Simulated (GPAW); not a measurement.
Computed results, one entry a study.

```json
{"subject": "Optical response of K", "lattice_ang": [[-2.6125, 2.6125, 2.6125], [2.6125, -2.6125, 2.6125], [2.6125, 2.6125, -2.6125]], "atoms": [["K", 0.0, 0.0, 0.0]], "method": "DFT, PBE, plane-wave PAW (GPAW data sets), scalar-relativistic, RPA, optical limit (and 2 further levels or steps)", "program": "GPAW 26.7.0", "settings_of_one_run": "response mesh 16×16×16, line width 0.2 eV, carrier damping 0.03 eV, local field cutoff 30 eV, cutoff 500 eV, RPA kernel", "cost": "3 runs, 4.8 min in all on 1 thread of Arm Neoverse V1, shared host (the runs of this entry)", "notes": "The database entry behind the starting cell lists a temperature near 5 K. GPAW’s carrier term has the form −ωp²/(ω + i·rate)², which damps like twice the rate and fails at low energy, so the curves leave the lowest energies out. The carriers’ damping of 0.03 eV is typed, not computed; it shapes the response at the lowest energies.", "results": {"main_peak_of_the_optical_conductivity_above_1_ev_first_axis": "18.9 eV", "centre_of_weight_of_the_strongest_loss_peak_in_the_window_first_axis": "3.71 eV"}}
```

[Machine, clock and banner lines and Python warnings are left out of the logs.]

[Logs are printed without paths, hosts, clocks, repeated set-up lines and the standing remarks that a program may print on its own settings, such as how far it seeks lower states.]

[Hosts, paths, dates, database ids (printed as entryN), source tags and the programs' standing remarks are cut or masked in the printed files.]
